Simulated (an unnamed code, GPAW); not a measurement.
# Cost against accuracy in the optics of MoSeS (model structure), part 2 of 2

How far do the settings move the optical read-outs of MoSeS (model structure)? The cell was made here by substitution or stacking, whether or not such a phase is known. The cell is first relaxed with the unnamed code.

GPAW 26.7.0; DFT, LDA, plane-wave PAW (GPAW data sets), scalar-relativistic, RPA, optical limit.

So far. Step 5 (Dielectric function, RPA): The most distinct maxima of the absorbance of the free sheet, E ∥ x lie at 3.18 and 10.45 eV, the highest at 3.18 eV.  Step 6 (Tetrahedron sum): The static polarisability goes from 6.58 to 6.43 Å and the strongest peak, at 3.19 eV before, now lies at 3.79 eV (another peak of like height takes the lead).

## (8) Broadening, 0.02 eV

Only the lines' width or shape changes, not the transitions.

This step: DFT, LDA, plane-wave PAW (GPAW data sets), scalar-relativistic, RPA, optical limit (GPAW 26.7.0).

Input file df.py:

```python
from gpaw.response.df import DielectricFunction

df = DielectricFunction('full.gpw', frequencies={'type': 'nonlinear', 'domega0': 0.03, 'omega2': 8},
                        ecut=50,
                        eta=0.02,
                        nbands=45,
                        truncation='2D',
                        txt='df.txt')
for direction in ['x']:
    df.get_polarizability(xc='RPA', direction=direction, filename=f'df_{direction}.csv')
```

Run with:

```bash
$ OMP_NUM_THREADS=1 python df.py
```

Numbers of over 12 decimals in the logs are rounded to 6 here.

Output:

```text
Using integrator: PointIntegrator
NonLinearFrequencyDescriptor(from 0.000 to 84.484 eV, 525 points)
Nonperiodic BCs:  [False False  True]
Using integrator: PointIntegrator
NonLinearFrequencyDescriptor(from 0.000 to 84.484 eV, 525 points)
Nonperiodic BCs:  [False False  True]

Calculating chi0 body with:
    Ground state adapter containing:
    Number of spins: 1
    Number of kpoints: 576
    Number of irreducible kpoints: 61
    Number of completely occupied states: 13
    Number of partially occupied states: 13

    Linear response parametrization:
    q_c: [0.0, 0.0, 0.0]
[...]
Calculating chi0 optical extensions with:
    Ground state adapter containing:
    Number of spins: 1
    Number of kpoints: 576
    Number of irreducible kpoints: 61
    Number of completely occupied states: 13
    Number of partially occupied states: 13

    Linear response parametrization:
    Number of frequency points: 525
    Planewave cutoff: 50.0
    Number of bands: 45
    Number of planewaves: 125
    Broadening (eta): 0.02
Integrating chi0 head and wings.

Symmetries of q_c:
    Direct symmetries (Uq -> q): 6
    Indirect symmetries (TUq -> q): 6
In total 12 allowed symmetries.

61 groups of equivalent kpoints. 89.409722% reduction.

Integral kind: spectral function wings
```

This step gave:

```
static polarisability along x : 6.608 Å
```

The sum runs over mesh points 0.10 Å⁻¹ apart with no interpolation, so peaks are partly noise of the mesh and static values carry its error.

The absorbance of the free sheet has structure finer than the step of the table below, so its rows give means over 0.5 eV, whole bins alone (the curve runs from 0 to 17.5 eV). Peaks (eV: height): base run 3.18: 18.1, 10.45: 13.1; broadening, 0.02 eV 2.59: 18.1, 3.18: 24.9, 3.59: 22.0, 4.07: 21.1, 4.38: 19.3, 4.47: 18.9, 10.38: 16.4.

The runs together. Table of absorbance of the free sheet by photon energy; means over each step:

```csv
photon energy (eV),base run (%),"broadening, 0.02 eV (%)"
0.5,0.0450,0.00456
1.0,0.219,0.0226
1.5,0.972,0.248
2.0,3.73,3.24
2.5,10.0,11.4
3.0,16.2,18.9
3.5,16.7,17.4
4.0,15.9,16.2
4.5,14.4,14.5
5.0,13.3,13.9
5.5,12.2,11.4
6.0,12.7,12.7
6.5,12.5,13.6
7.0,8.90,7.60
7.5,7.68,7.25
8.0,7.06,6.29
8.5,7.67,7.78
9.0,7.76,7.00
9.5,8.76,8.40
10.0,11.1,11.3
10.5,12.9,14.5
11.0,11.8,12.0
11.5,10.6,10.5
12.0,9.60,9.73
12.5,8.22,7.56
13.0,8.21,8.21
13.5,7.85,8.09
14.0,6.81,6.22
14.5,6.92,7.20
15.0,6.28,6.00
15.5,5.94,5.91
16.0,5.40,5.36
16.5,4.56,4.13
17.0,4.36,3.94
```

The static polarisability goes from 6.58 to 6.61 Å.

## (9) Fewer bands

How many empty bands does the window need?

df.py, as its differences from that of step 8:

```diff
@@ -4,4 +4,4 @@
                         ecut=50,
-                        eta=0.02,
-                        nbands=45,
+                        eta=0.2,
+                        nbands=23,
                         truncation='2D',
```

Run with:

```bash
$ OMP_NUM_THREADS=1 python df.py
```

Output:

```text
Using integrator: PointIntegrator
NonLinearFrequencyDescriptor(from 0.000 to 72.254 eV, 509 points)
Nonperiodic BCs:  [False False  True]
Using integrator: PointIntegrator
NonLinearFrequencyDescriptor(from 0.000 to 72.254 eV, 509 points)
Nonperiodic BCs:  [False False  True]

Calculating chi0 body with:
    Ground state adapter containing:
    Number of spins: 1
    Number of kpoints: 576
    Number of irreducible kpoints: 61
    Number of completely occupied states: 13
    Number of partially occupied states: 13

    Linear response parametrization:
    q_c: [0.0, 0.0, 0.0]
[...]
Calculating chi0 optical extensions with:
    Ground state adapter containing:
    Number of spins: 1
    Number of kpoints: 576
    Number of irreducible kpoints: 61
    Number of completely occupied states: 13
    Number of partially occupied states: 13

    Linear response parametrization:
    Number of frequency points: 509
    Planewave cutoff: 50.0
    Number of bands: 23
    Number of planewaves: 125
    Broadening (eta): 0.2
Integrating chi0 head and wings.

Symmetries of q_c:
    Direct symmetries (Uq -> q): 6
    Indirect symmetries (TUq -> q): 6
In total 12 allowed symmetries.

61 groups of equivalent kpoints. 89.409722% reduction.

Integral kind: spectral function wings
```

Numbers from this step:

```
static polarisability along x : 6.388 Å
strongest absorbance peak     : 3.188 eV
peak absorbance               : 18.10 %
```

The runs together. Absorbance of the free sheet against photon energy; read off at these points:

```csv
photon energy (eV),base run (%),fewer bands (%)
0.00,0,0
0.50,0.0403,0.0399
1.00,0.205,0.202
1.50,0.841,0.829
2.00,3.64,3.58
2.50,10.3,10.2
3.00,16.5,16.5
3.18,18.1,18.1
3.50,16.5,16.5
4.00,16.1,16.1
4.50,14.4,14.4
5.00,13.5,13.6
5.50,11.9,12.0
6.00,12.6,-
6.33,13.3,-
6.50,12.7,-
7.00,8.61,-
7.50,7.71,-
8.00,6.98,-
8.50,7.86,-
9.00,7.58,-
9.50,8.75,-
10.00,11.2,-
10.50,13.1,-
11.00,11.8,-
11.50,10.5,-
12.00,9.61,-
12.50,8.03,-
13.00,8.21,-
13.50,7.95,-
14.00,6.70,-
14.50,7.02,-
15.00,6.21,-
15.50,5.96,-
16.00,5.41,-
16.50,4.54,-
17.00,4.34,-
```

The static polarisability goes from 6.58 to 6.39 Å and the strongest peak stays at 3.19 eV.

## (10) Coarser mesh, 12×12×1

The spectrum is a sum over the zone, so the mesh is the first thing to converge.

This step: DFT, LDA, plane-wave PAW (GPAW data sets), scalar-relativistic, bands at fixed density (GPAW 26.7.0).

Input file nscf.py:

```python
from ase.dft.bandgap import bandgap
from gpaw import GPAW, FermiDirac

calc = GPAW('gs.gpw').fixed_density(kpts={'size': (12, 12, 1), 'gamma': True}, nbands=51, convergence={'bands': 45},
                                    occupations=FermiDirac(0.001), txt='nscf.txt')
print('gap (eV)', bandgap(calc, output=None)[0])
print('direct gap (eV)', bandgap(calc, direct=True, output=None)[0])
print('top band over the Fermi level (eV)', min(calc.get_eigenvalues(kpt=k)[44] for k in range(len(calc.get_ibz_k_points()))) - calc.get_fermi_level())
calc.write('full.gpw', mode='all')
```

Run with:

```bash
$ OMP_NUM_THREADS=1 python nscf.py
```

Output:

```text
Diagonalizing LCAO Hamiltonian
Converting LCAO to pw mode
convergence criteria:
- Maximum integral of absolute [eigenst]ate change: 4e-08 eV^2 / valence electron
maximum number of iterations: 150

SCF iterations
|iter     |      energy | eigst |  dens |
|iter:   1||             | +3.43 |       |
|iter:   2||             | +2.08 |       |
|iter:   3||             | +1.18 |       |
[...]
|iter:  14||             | -6.67 |       |
|iter:  15||             | -7.12 |       |
|iter:  16||             | -7.55c|       |
SCF steps: 16
  __  _  _
 | _ |_)|_||  |
 |__||  | ||/\| - 26.7.0

Versions:
  Python: 3.12.14
  ASE:    3.29.0
  Numpy:  2.5.5
  Scipy:  1.18.1
  Libxc:  7.0.0

Input parameters:
  mode=PW(ecut=500.0),
  convergence={'bands': 45},
  gpts=array([ 18,  18, 100]),
  kpts=MonkhorstPack(size=(12, 12, 1), gamma=True),
  maxiter=150,
  nbands=51,
  occupations=Occupations(name='fermi-dirac', width=0.001, fixmagmom=False),
  parallel={},
  xc=XC(name='LDA')

--- standard output ---
gap (eV) 1.736678
direct gap (eV) 1.736678
top band over the Fermi level (eV) 17.514162
```

## (11) Dielectric function on the coarser mesh, 12×12×1

This step: DFT, LDA, plane-wave PAW (GPAW data sets), scalar-relativistic, RPA, optical limit (GPAW 26.7.0).

df.py, as its differences from that of step 9:

```diff
@@ -5,3 +5,3 @@
                         eta=0.2,
-                        nbands=23,
+                        nbands=45,
                         truncation='2D',
```

Run with:

```bash
$ OMP_NUM_THREADS=1 python df.py
```

Output:

```text
Using integrator: PointIntegrator
NonLinearFrequencyDescriptor(from 0.000 to 84.484 eV, 525 points)
Nonperiodic BCs:  [False False  True]
Using integrator: PointIntegrator
NonLinearFrequencyDescriptor(from 0.000 to 84.484 eV, 525 points)
Nonperiodic BCs:  [False False  True]

Calculating chi0 body with:
    Ground state adapter containing:
    Number of spins: 1
    Number of kpoints: 144
    Number of irreducible kpoints: 19
    Number of completely occupied states: 13
    Number of partially occupied states: 13

    Linear response parametrization:
    q_c: [0.0, 0.0, 0.0]
[...]
Calculating chi0 optical extensions with:
    Ground state adapter containing:
    Number of spins: 1
    Number of kpoints: 144
    Number of irreducible kpoints: 19
    Number of completely occupied states: 13
    Number of partially occupied states: 13

    Linear response parametrization:
    Number of frequency points: 525
    Planewave cutoff: 50.0
    Number of bands: 45
    Number of planewaves: 125
    Broadening (eta): 0.2
Integrating chi0 head and wings.

Symmetries of q_c:
    Direct symmetries (Uq -> q): 6
    Indirect symmetries (TUq -> q): 6
In total 12 allowed symmetries.

19 groups of equivalent kpoints. 86.805556% reduction.

Integral kind: spectral function wings
```

Read-outs, printed or worked out from the files:

* static polarisability along x: 6.586 Å

The sum runs over mesh points 0.19 Å⁻¹ apart with no interpolation, so peaks are partly noise of the mesh and static values carry its error.

The runs together. Absorbance of the free sheet against photon energy; read off at these points:

```csv
photon energy (eV),base run (%),"dielectric function on the coarser mesh, 12×12×1 (%)"
0.00,0,0
0.50,0.0403,0.0404
1.00,0.205,0.206
1.50,0.841,0.880
2.00,3.64,3.59
2.50,10.3,10.2
3.00,16.5,16.6
3.18,18.1,18.3
3.50,16.5,15.8
4.00,16.1,16.5
4.50,14.4,14.1
5.00,13.5,14.3
5.50,11.9,11.3
6.00,12.6,12.7
6.33,13.3,13.0
6.50,12.7,13.4
7.00,8.61,8.53
7.50,7.71,7.94
8.00,6.98,6.74
8.50,7.86,8.05
9.00,7.58,7.26
9.50,8.75,8.86
10.00,11.2,11.4
10.38,13.1,13.1
10.50,13.1,12.6
11.00,11.8,12.3
11.50,10.5,10.7
12.00,9.61,9.06
12.50,8.03,8.16
13.00,8.21,8.57
13.50,7.95,8.25
14.00,6.70,6.19
14.50,7.02,7.13
15.00,6.21,6.20
15.50,5.96,5.90
16.00,5.41,5.41
16.50,4.54,4.57
17.00,4.34,4.42
```

The static polarisability hardly moves (6.585 to 6.586 Å).

## (12) Result

Missteps, static runs and runs along another axis are left out of this table.

Results by setting:

```csv
no.,run,static polarisability along x (Å)
1,"dielectric function, RPA",6.585
2,tetrahedron sum,6.432
3,"broadening, 0.02 eV (k not converged)",6.608
4,fewer bands,6.388
5,"dielectric function on the coarser mesh, 12×12×1 (k not converged)",6.586
```

## (13) Results

- static polarisability along x: 6.58 Å
- strongest absorbance peak: 3.19 eV
- peak absorbance: 18.1 %

The static polarisability, missteps apart, moves most in “fewer bands” (-3 %) and “tetrahedron sum” (-2 %). It changes by under 1 % in “broadening, 0.02 eV” and “dielectric function on the coarser mesh, 12×12×1”. In the base run the highest peak of the absorbance is 18.1 % of normally incident light, at 3.19 eV (E ∥ x, up to 17 eV). Across the runs of step 12 the static polarisability along x runs from 6.39 Å (fewer bands) to 6.61 Å (broadening, 0.02 eV (k not converged)). Excitons and phonon-assisted transitions are missing; LDA gaps are as a rule too small, which pulls the onset down and the polarisability up. The sum runs over mesh points, so small or evenly spaced maxima can still be ripples of the mesh. The curves end at 17 eV, about where the summed bands run out. GPAW gives the polarisability directly, with the Coulomb interaction cut off across the sheet. In this version of GPAW the matrix elements of the optical limit are incomplete, which can lower ε − 1 by up to a tenth where first-row anions or d states rule, and shift it by more in d metals.

[Machine, clock and banner lines and Python warnings are left out of the logs.]

[Logs are printed without paths, hosts, clocks, repeated set-up lines and the standing remarks that a program may print on its own settings, such as how far it seeks lower states.]

[Hosts, paths, dates, database ids (printed as entryN), source tags and the programs' standing remarks are cut or masked in the printed files.]
